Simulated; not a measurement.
# The self-interstitial B_i (7-fold void) in B (R-3m) at charge 0

Wanted: the geometry of B_i (7-fold void) at charge 0 in B (R-3m), and the states that it brings. We take a cell of 96 host atoms with 1 B put in.

Main program and level: unnamed code; plane-wave PAW DFT, PBEsol; relaxation and single points of a defect supercell.

### 1. Starting point

The cell holds 97 atoms: 97 B. Cell: a = 10.057 Å, b = 10.057 Å, c = 10.057 Å, α = 58.0°, β = 58.0°, γ = 58.0°. It derives from B (space group R-3m). Nearest the centre at fractional (0.208, 0.208, 0.351): B97 at 0.00 Å, B11 at 1.94 Å, B10 at 1.94 Å, B8 at 1.94 Å, B28 at 1.94 Å, B53 at 1.94 Å, B15 at 2.01 Å, B13 at 2.01 Å.

Screening for the image-charge correction: ε∞ = (10.40, 10.40, 7.74), ε0 = (10.58, 10.58, 7.78), from a response run on this crystal (DFPT, PBEsol) at that run's own cell.

The cell's shortest repeat is 9.8 Å.

The total moment is held at 1 μB.

### 2. Geometry, PBEsol

Each atom starts 0.05 Å or so off its site in a random direction: a symmetric start keeps its symmetry, and would miss off-centre moves and Jahn–Teller distortions. Forces are taken at one point at (¼, ¼, ¼). The electron count is odd, so at least one spin is unpaired; this run locks the moment at 1 μB.

Contents of q0_M1.relax/input.yaml:

```yaml
crystal:
  lattice:
    - [4.87628785, 2.8153261, 8.33286617]
    - [-4.87628785, 2.8153261, 8.33286617]
    - [0.0, -5.63065221, 8.33286617]
  atoms:
    - { symbol: B, position: [0.00530857, 0.32691151, 0.00530857] }
    - { symbol: B, position: [0.00530857, 0.00530857, 0.32691151] }
[... 1 atom line left out ...]
    - { symbol: B, position: [0.17308849, 0.49469143, 0.49469143] }
    - { symbol: B, position: [0.49469143, 0.17308849, 0.49469143] }
    - { symbol: B, position: [0.49469143, 0.49469143, 0.17308849] }
    - { symbol: B, position: [0.11079417, 0.31490406, 0.11079417] }
    - { symbol: B, position: [0.11079417, 0.11079417, 0.31490406] }
    - { symbol: B, position: [0.31490406, 0.11079417, 0.11079417] }
    - { symbol: B, position: [0.18509594, 0.38920583, 0.38920583] }
    - { symbol: B, position: [0.38920583, 0.18509594, 0.38920583] }
    - { symbol: B, position: [0.38920583, 0.38920583, 0.18509594] }
    - { symbol: B, position: [0.00530857, 0.32691151, 0.50530857] }
    - { symbol: B, position: [0.00530857, 0.00530857, 0.82691151] }
    - { symbol: B, position: [0.32691151, 0.00530857, 0.50530857] }
    - { symbol: B, position: [0.17308849, 0.49469143, 0.99469143] }
    - { symbol: B, position: [0.49469143, 0.17308849, 0.99469143] }
[... 1 atom line left out ...]
    - { symbol: B, position: [0.11079417, 0.31490406, 0.61079417] }
    - { symbol: B, position: [0.11079417, 0.11079417, 0.81490406] }
    - { symbol: B, position: [0.31490406, 0.11079417, 0.61079417] }
    - { symbol: B, position: [0.18509594, 0.38920583, 0.88920583] }
    - { symbol: B, position: [0.38920583, 0.18509594, 0.88920583] }
[... 2 atom lines left out ...]
    - { symbol: B, position: [0.00530857, 0.50530857, 0.32691151] }
    - { symbol: B, position: [0.32691151, 0.50530857, 0.00530857] }
    - { symbol: B, position: [0.17308849, 0.99469143, 0.49469143] }
[... 1 atom line left out ...]
    - { symbol: B, position: [0.49469143, 0.99469143, 0.17308849] }
[... 1 atom line left out ...]
    - { symbol: B, position: [0.11079417, 0.61079417, 0.31490406] }
    - { symbol: B, position: [0.31490406, 0.61079417, 0.11079417] }
    - { symbol: B, position: [0.18509594, 0.88920583, 0.38920583] }
[... 1 atom line left out ...]
    - { symbol: B, position: [0.38920583, 0.88920583, 0.18509594] }
[... 6 atom lines left out ...]
    - { symbol: B, position: [0.11079417, 0.81490406, 0.61079417] }
[... 4 atom lines left out ...]
    - { symbol: B, position: [0.38920583, 0.88920583, 0.68509594] }
    - { symbol: B, position: [0.50530857, 0.32691151, 0.00530857] }
    - { symbol: B, position: [0.50530857, 0.00530857, 0.32691151] }
[... 2 atom lines left out ...]
    - { symbol: B, position: [0.99469143, 0.17308849, 0.49469143] }
    - { symbol: B, position: [0.99469143, 0.49469143, 0.17308849] }
    - { symbol: B, position: [0.61079417, 0.31490406, 0.11079417] }
    - { symbol: B, position: [0.61079417, 0.11079417, 0.31490406] }
[... 2 atom lines left out ...]
    - { symbol: B, position: [0.88920583, 0.18509594, 0.38920583] }
    - { symbol: B, position: [0.88920583, 0.38920583, 0.18509594] }
[... 8 atom lines left out ...]
    - { symbol: B, position: [0.81490406, 0.11079417, 0.61079417] }
[... 2 atom lines left out ...]
    - { symbol: B, position: [0.88920583, 0.38920583, 0.68509594] }
[... 9 atom lines left out ...]
    - { symbol: B, position: [0.68509594, 0.88920583, 0.38920583] }
[... 2 atom lines left out ...]
    - { symbol: B, position: [0.50530857, 0.82691151, 0.50530857] }
[... 1 atom line left out ...]
    - { symbol: B, position: [0.82691151, 0.50530857, 0.50530857] }
[... 2 atom lines left out ...]
    - { symbol: B, position: [0.99469143, 0.99469143, 0.67308849] }
[... 6 atom lines left out ...]
    - { symbol: B, position: [0.207548, 0.207548, 0.350706] }
  host:
    repeats: [2, 2, 2]
    atoms:
      - { symbol: B, position: [0.01061714, 0.65382302, 0.01061714] }
      - { symbol: B, position: [0.01061714, 0.01061714, 0.65382302] }
      # ... 10 more atoms of the perfect host
basis:
  ecutwfc: 420
  xc_grid: 2
hamiltonian:
  xc: pbesol
  pseudopotentials: { kind: paw, paw: { folder: soft_1 }, xc_functional: pbe }
kpoints:
  mp_grid: { grid: [1, 1, 1], shift: [0.25, 0.25, 0.25] }
magnetization:
  spin_polarized: true
  initial_magnetization: 1
  spin_locking: { lock_magnetization: hard }
scf:
  occupations: { method: fixed }
  max_iter: 60
output:
  forces: true
  charged_corrections:
    epsilon: [10.4, 10.4, 7.74]
    static_epsilon: [10.58, 10.58, 7.78]
    defect_position: [0.207548, 0.207548, 0.350706]
relax:
  f_tol: 0.02
  max_steps: 80
  random_displacement: { amplitude: 0.05, seed: 9920 }
checkpoint:
  write: "../q0_M1.relax.run"
  compress: false
  write_wavefunctions: true
  write_every: 100000
```

Run with:

```
dft run input.yaml --threads 4 --pin off --max-ram 7536MiB --backend cpu --events-out ev --progress --plain --runs-dir out
```

Numbers of over 12 decimals in the logs are rounded to 6 here.

What it wrote:

```text
[... repeated set-up lines and file paths are left out, and long positions are rounded to six places ...]
Engine: dft, aarch64-unknown-linux-gnu
Pseudopotentials: kind: paw
Pseudopotential: B, paw, valence charge 3, recommended cutoff 420 eV (normal), soft_1/B.paw
Functional definition: PBEsol
  exchange = pbesol_x
  correlation = pbesol_c
Crystal: 97 atoms, lattice volume = 686.379 Å³
Basis set: ecut = 420 eV, 13449 PW (Γ), exchange–correlation on 144×144×144 points (8 copies of the dense FFT grid, shifted against one another)
Bands: 243, of which v1, the nominal top of the filled ones, is band 146 counted from 1 (145 counted from 0)
Symmetry: 1 space group operations
k-points: 1
Non-local potential: B, projectors of the file, l = 0: 2, l = 1: 2, l = 2: 1
PAW form: soft (Blöchl's): semilocal exchange-correlation on the pseudo side does not see the compensation charge
PAW frozen core: B, regenerated for the run's functional, and the local potential with it (the file was generated under x = pbe(κ = 0.804, μ = 0.219515), c = pbe(β = 0.066725))
PAW one-centre angular grid: B, 110 points (default); XC on 64 Gauss nodes
Initial density: superposition of atomic densities (chi_scale 0.1, normalization cell)
Starting moments: Σ|m| = 1 μB on 97 of 97 sites
Initial wavefunctions: pseudopotential atomic-orbital guess
Functional: x = pbesol(κ = 0.804, μ = 0.123457), c = pbesol(β = 0.046)
SCF iter   1: F=—  HF=-14833.304894 eV  |F-HF|=—  |Δ(HF+E_count)|=         —  Δρ=4.75e-2 (↑4.71e-2 ↓4.75e-2)  dr2=9.28e1  dr2_m=1.06e-2  M=1.000 μB ∫|m|=1.000 μB  β_m=0.30  ethr=3.10e-3  ⟨swp⟩=5.0  Hψ=1962  notcnv=0  defer=188
preconditioner: auto → Resta (q_TF=auto, 2.365 Å⁻¹)  ε∞=4.5  [insulator: Δε(μ)=0.156 eV  Ē_g=12.898 eV  n_scr=168 (ndim 8)  ℏωp=24.2 eV  f_vac=0.000  ε∞_Penn≈4.5]
spin=Collinear: Resta preconditioning applied to the charge; magnetization (m = ρ↑ − ρ↓) channel mixes plain (no charge-response kernel on spin).
SCF iter   2: F=—  HF=-14816.193003 eV  |F-HF|=—  |Δ(HF+E_count)|=    1.71e1  Δρ=3.34e-2 (↑3.33e-2 ↓3.34e-2)  dr2=4.39e1  dr2_m=1.11e-2  M=1.000 μB ∫|m|=1.004 μB  β_m=0.63  ethr=3.10e-3  ⟨swp⟩=2.0  Hψ=709  notcnv=0  defer=183
SCF iter   3: F=—  HF=-14800.506336 eV  |F-HF|=—  |Δ(HF+E_count)|=    1.57e1  Δρ=5.04e-3 (↑5.04e-3 ↓4.93e-3)  dr2=1.78e0  dr2_m=6.71e-4  M=1.000 μB ∫|m|=1.071 μB  β_m=0.65  ethr=3.10e-3  ⟨swp⟩=3.0  Hψ=616  notcnv=0  defer=188
SCF iter   4: F=—  HF=-14800.193883 eV  |F-HF|=—  |Δ(HF+E_count)|=   3.12e-1  Δρ=2.15e-3 (↑2.15e-3 ↓2.02e-3)  dr2=2.32e-1  dr2_m=6.16e-4  M=1.000 μB ∫|m|=1.083 μB  β_m=0.73  ethr=6.11e-4  ⟨swp⟩=2.0  Hψ=510  notcnv=0  defer=190
SCF iter   5: F=—  HF=-14800.178131 eV  |F-HF|=—  |Δ(HF+E_count)|=   1.58e-2  Δρ=7.02e-4 (↑7.02e-4 ↓6.91e-4)  dr2=2.22e-2  dr2_m=4.48e-5  M=1.000 μB ∫|m|=1.088 μB  β_m=0.85  ethr=7.99e-5  ⟨swp⟩=2.5  Hψ=518  notcnv=0  defer=191
SCF iter   6: F=—  HF=-14800.182710 eV  |F-HF|=—  |Δ(HF+E_count)|=   4.58e-3  Δρ=2.00e-4 (↑2.00e-4 ↓1.99e-4)  dr2=2.70e-3  dr2_m=1.91e-6  M=1.000 μB ∫|m|=1.092 μB  β_m=0.88  ethr=7.63e-6  ⟨swp⟩=2.0  Hψ=571  notcnv=0  defer=191
SCF iter   7: F=—  HF=-14800.183520 eV  |F-HF|=—  |Δ(HF+E_count)|=   8.09e-4  Δρ=6.09e-5 (↑6.09e-5 ↓6.00e-5)  dr2=2.64e-4  dr2_m=1.22e-7  M=1.000 μB ∫|m|=1.094 μB  β_m=0.91  ethr=9.29e-7  ⟨swp⟩=2.0  Hψ=695  notcnv=0  defer=190
SCF iter   8: F=—  HF=-14800.183592 eV  |F-HF|=—  |Δ(HF+E_count)|=   7.19e-5  Δρ=1.83e-5 (↑1.83e-5 ↓1.80e-5)  dr2=1.97e-5  dr2_m=8.49e-9  M=1.000 μB ∫|m|=1.094 μB  β_m=0.92  ethr=9.06e-8  ⟨swp⟩=2.0  Hψ=513  notcnv=0  defer=190
SCF iter   9: F=-14800.183597 eV  HF=-14800.183598 eV  |F-HF|=7.28e-7  |Δ(HF+E_count)|=   6.02e-6  Δρ=5.52e-6 (↑5.52e-6 ↓5.48e-6)  dr2=2.07e-6  dr2_m=7.26e-10  M=1.000 μB ∫|m|=1.094 μB  ethr=3.44e-9  ⟨swp⟩=3.5  Hψ=1077  notcnv=0
SCF 1 converged in 9 iterations: F = -14800.183597 eV  dr2 = 2.07e-6
  greatest PAW one-centre occupation: 0.562 electrons in one spin orbital (limit 2), on the B atom at site 96 (counted from 0), in its partial waves of l = 0
relax step   1: F+E_penalty+E_count = -14800.18359689 eV  Δ(F+E_penalty+E_count) = +0.000e0 eV  max|allowed force component| = 2.047e0 eV/Å  Δτ_max = 0.0000 Å  (9 SCF iters, dr2 threshold 1.00e-5 eV, accepted)
[... the SCF cycles and remarks between the steps are left out from here to the last step ...]
relax step   2: F+E_penalty+E_count = -14802.21693023 eV  Δ(F+E_penalty+E_count) = -2.033e0 eV  max|allowed force component| = 1.954e0 eV/Å  Δτ_max = 0.0988 Å  (6 SCF iters, dr2 threshold 1.00e-4 eV, accepted)
relax step   3: F+E_penalty+E_count = -14803.44337813 eV  Δ(F+E_penalty+E_count) = -1.226e0 eV  max|allowed force component| = 1.058e0 eV/Å  Δτ_max = 0.1962 Å  (7 SCF iters, dr2 threshold 1.00e-4 eV, accepted)
relax step   4: F+E_penalty+E_count = -14803.61019297 eV  Δ(F+E_penalty+E_count) = -1.668e-1 eV  max|allowed force component| = 3.456e-1 eV/Å  Δτ_max = 0.1371 Å  (6 SCF iters, dr2 threshold 1.00e-4 eV, accepted)
relax step   5: F+E_penalty+E_count = -14803.63845885 eV  Δ(F+E_penalty+E_count) = -2.827e-2 eV  max|allowed force component| = 1.239e-1 eV/Å  Δτ_max = 0.0315 Å  (5 SCF iters, dr2 threshold 1.27e-5 eV, accepted)
relax step   6: F+E_penalty+E_count = -14802.69721284 eV  Δ(F+E_penalty+E_count) = +9.412e-1 eV  max|allowed force component| = 2.179e0 eV/Å  Δτ_max = 0.2000 Å  (8 SCF iters, dr2 threshold 1.64e-6 eV, rejected (line search))
relax step   7: F+E_penalty+E_count = -14803.64449931 eV  Δ(F+E_penalty+E_count) = -6.040e-3 eV  max|allowed force component| = 6.162e-2 eV/Å  Δτ_max = 0.0159 Å  (9 SCF iters, accepted)
relax step   8: F+E_penalty+E_count = -14803.64543212 eV  Δ(F+E_penalty+E_count) = -9.328e-4 eV  max|allowed force component| = 1.765e-2 eV/Å  Δτ_max = 0.0029 Å  (6 SCF iters, dr2 threshold 4.88e-7 eV, accepted)
iter 1 solved again at ethr=4.41e-12 eV; its pass at ethr=3.10e-3 eV (dr2=1.28e-8 eV) is discarded
SCF iter   1: F=—  HF=-14803.645432 eV  |F-HF|=—  |Δ(HF+E_count)|=         —  Δρ=4.89e-7 (↑4.71e-7 ↓4.89e-7)  dr2=1.29e-8  dr2_m=1.70e-10  M=1.000 μB ∫|m|=1.090 μB  β_m=0.30  ethr=4.41e-12  ⟨swp⟩=1.0  Hψ=1112  notcnv=0  defer=182
SCF iter   2: F=-14803.645432 eV  HF=-14803.645432 eV  |F-HF|=7.04e-10  |Δ(HF+E_count)|=  6.00e-10  Δρ=3.69e-7 (↑3.59e-7 ↓3.69e-7)  dr2=6.21e-9  dr2_m=9.41e-11  M=1.000 μB ∫|m|=1.090 μB  ethr=4.41e-12  ⟨swp⟩=2.0  Hψ=497  notcnv=0
SCF 9 converged in 2 iterations: F = -14803.645432 eV  dr2 = 6.21e-9
relax step   9: F+E_penalty+E_count = -14803.64543213 eV  Δ(F+E_penalty+E_count) = -3.447e-9 eV  max|allowed force component| = 1.765e-2 eV/Å  Δτ_max = 0.0000 Å  (2 SCF iters, accepted)
NSCF: frozen V_eff on 1 k-points
the band table was solved once a step of the walk had ended and its energy, with any forces and stress, was formed, with the checks that follow a solve (2563 applications of the Hamiltonian). They found nothing against the state; [...]
SCF converged after 2 iterations
Magnetization: 1.0000 μB (146.0000 up, 145.0000 down)
Absolute magnetization: 1.0926 μB (∫|ρ↑−ρ↓|, with the PAW one-centre terms)
Spin contamination: 0.0012 ħ² per cell (⟨S²⟩ above its minimum at these occupations)
Per-site moments (μB) at R_I (Å): [(0.00117645, 0.686017), (0.00869341, 0.688048), (0.0011744, 0.686170), [... 94 left out ...]
Free energy (F): -14803.645432 eV
Harris-Foulkes:  -14803.645432 eV  (|F-HF|=7.04e-10)
Internal energy: -14803.645432 eV  (E = F + TS)
E sigma→0 (E₀):  -14803.645432 eV
Fermi energy:    10.318845 (↑ 10.318845, ↓ 9.591338) eV
--- Per-component energies (eV) ---
  E_band       = 803.501914
  E_kinetic    = 4899.984143
  E_local      = -2560.835060  (includes V_loc(G=0)·N_el)
  E_nonlocal   = 759.589668
  E_hartree    = 867.054515
  E_xc         = -3194.283925
  E_vxc        = -3774.878448  (∫ρ·V_xc dr)
  E_paw        = -7280.021274  (= ΣΔE_a)
  E_vpaw       = -254.467721  (= ΣTr[D̂ρ^β])
  E_aug_tail   = 0.000659  (compensation charges beyond the density's cutoff)
  E_ewald      = -8296.561117
  E_core_change = 1.426958  (= ΣΔE_core)
  E_smearing   = -0.000000  (= −TS)
  E_closure    = 0.000000  (closes the sum)
  Σ components = -14803.645432   (vs F -14803.645432, Δ=0.00e0)
--- Forces (eV/Å), atoms counted from 1 ---
  atom   1  B     -0.00243260    -0.00146144    -0.00165401
  atom   2  B      0.00061988    -0.00193310     0.00403312
  [... 5 atoms left out ...]
  atom   8  B     -0.00100164    -0.00042852     0.00593820
  [... 1 atom left out ...]
  atom  10  B     -0.00620197     0.00108556     0.01550790
  atom  11  B     -0.00684905     0.00673337    -0.00244235
  [... 1 atom left out ...]
  atom  13  B     -0.00598339    -0.01160516     0.00781259
  [... 1 atom left out ...]
  atom  15  B      0.00565122    -0.00770558     0.00266146
  [... 10 atoms left out ...]
  atom  26  B      0.00127004    -0.00078889    -0.00338396
  [... 1 atom left out ...]
  atom  28  B     -0.00280417    -0.00151572    -0.01084747
  [... 21 atoms left out ...]
  atom  50  B      0.00138265    -0.00020644     0.00141376
  [... 2 atoms left out ...]
  atom  53  B      0.00852477     0.00439008    -0.00438866
  [... 43 atoms left out ...]
  atom  97  B      0.00480165     0.01112433     0.01203902
  max |Σ_I F_I| component: 1.08e-5 eV/Å
--- Band table (eV) ---
  k-point 0 ↑: bands = ["-7.0721", "-6.5760", "-6.2478", "-6.0975", [... 235 left out ...] "18.8446", "18.9881", "18.9962", "19.0175"]
  k-point 0 ↓: bands = ["-7.0439", "-6.5551", "-6.2283", "-6.0763", [... 235 left out ...] "18.8644", "19.0033", "19.0134", "19.0347"]
--- Relaxed structure (9 steps of the walk, 8 accepted, 0 SCFs on fresh bases) ---
  F+E_penalty+E_count = -14803.64543213 eV   max|allowed force component| = 1.765e-2 eV/Å
  atoms:
    - { symbol: B, position: [0.007746, 0.327596, 0.001231] }
    - { symbol: B, position: [0.007016, 0.006270, 0.326760] }
    [... 5 atoms left out ...]
    - { symbol: B, position: [0.123100, 0.122316, 0.314682] }
    [... 1 atom left out ...]
    - { symbol: B, position: [0.189936, 0.380114, 0.385993] }
    - { symbol: B, position: [0.380992, 0.188898, 0.386358] }
    [... 1 atom left out ...]
    - { symbol: B, position: [0.005737, 0.325639, 0.512429] }
    [... 1 atom left out ...]
    - { symbol: B, position: [0.326394, 0.004900, 0.512542] }
    [... 10 atoms left out ...]
    - { symbol: B, position: [0.004848, 0.505626, 0.325853] }
    [... 1 atom left out ...]
    - { symbol: B, position: [0.169107, 0.982216, 0.511086] }
    [... 21 atoms left out ...]
    - { symbol: B, position: [0.506347, 0.004074, 0.325904] }
    [... 2 atoms left out ...]
    - { symbol: B, position: [0.982904, 0.168364, 0.511133] }
    [... 43 atoms left out ...]
    - { symbol: B, position: [0.181439, 0.180738, 0.407895] }
```

Wall time 2.3 min (4 threads of Arm Neoverse V1, shared host); peak memory 2 GiB; 9.1 min of CPU time.

Step by step:

```tsv
step	energy less that of the first step (eV)	largest force component (eV/Å)
1	0.0000	2.0469
2	-2.0333	1.9544
3	-3.2598	1.0582
4	-3.4266	0.3456
5	-3.4549	0.1239
6	-2.5136	2.1786
7	-3.4609	0.0616
8	-3.4618	0.0176
9	-3.4618	0.0177
```

Relaxation step 6 was tried and not accepted.

The atoms that moved most (Å, from the sites as typed, ahead of the random displacement, the mean shift of all atoms taken out):

```tsv
atom	dx	dy	dz	length
B97	0.000	-0.467	0.033	0.468
B8	0.000	0.073	0.194	0.207
B53	-0.038	-0.135	-0.003	0.140
B28	0.038	-0.134	-0.003	0.140
B90	0.000	-0.108	-0.034	0.113
B10	0.064	0.010	-0.065	0.092
B11	-0.062	0.008	-0.063	0.089
B7	0.037	0.056	-0.037	0.077
```

The largest force component ends at 0.0177 eV/Å, within the tolerance of 0.02 eV/Å. The energy fell by 3.46 eV, counted from the randomly displaced start.

Neighbours of B97 at the end:

```tsv
atom	distance (Å)
B28	1.735
B53	1.735
B8	1.761
B13	1.810
B15	1.812
B10	1.942
B11	1.943
B26	2.657
B50	2.657
B19	2.679
B21	2.680
```

Among the atoms that came to bonding distance: B8–B97 1.76 Å (from 1.94); B13–B97 1.81 Å (from 2.01); B15–B97 1.81 Å (from 2.01).

[end of part 1 of 2]

[Logs are printed without paths, hosts, clocks, repeated set-up lines and the standing remarks that a program may print on its own settings, such as how far it seeks lower states.]

[Hosts, paths, dates, database ids (printed as entryN), source tags and the programs' standing remarks are cut or masked in the printed files.]

[A defect's name tells the site on which it was built; relaxed atoms can leave that site.]

[For some hosts the program warned that the k-mesh of the response run may be too coarse for force constants and the static dielectric constant; such warnings are not shown here.]
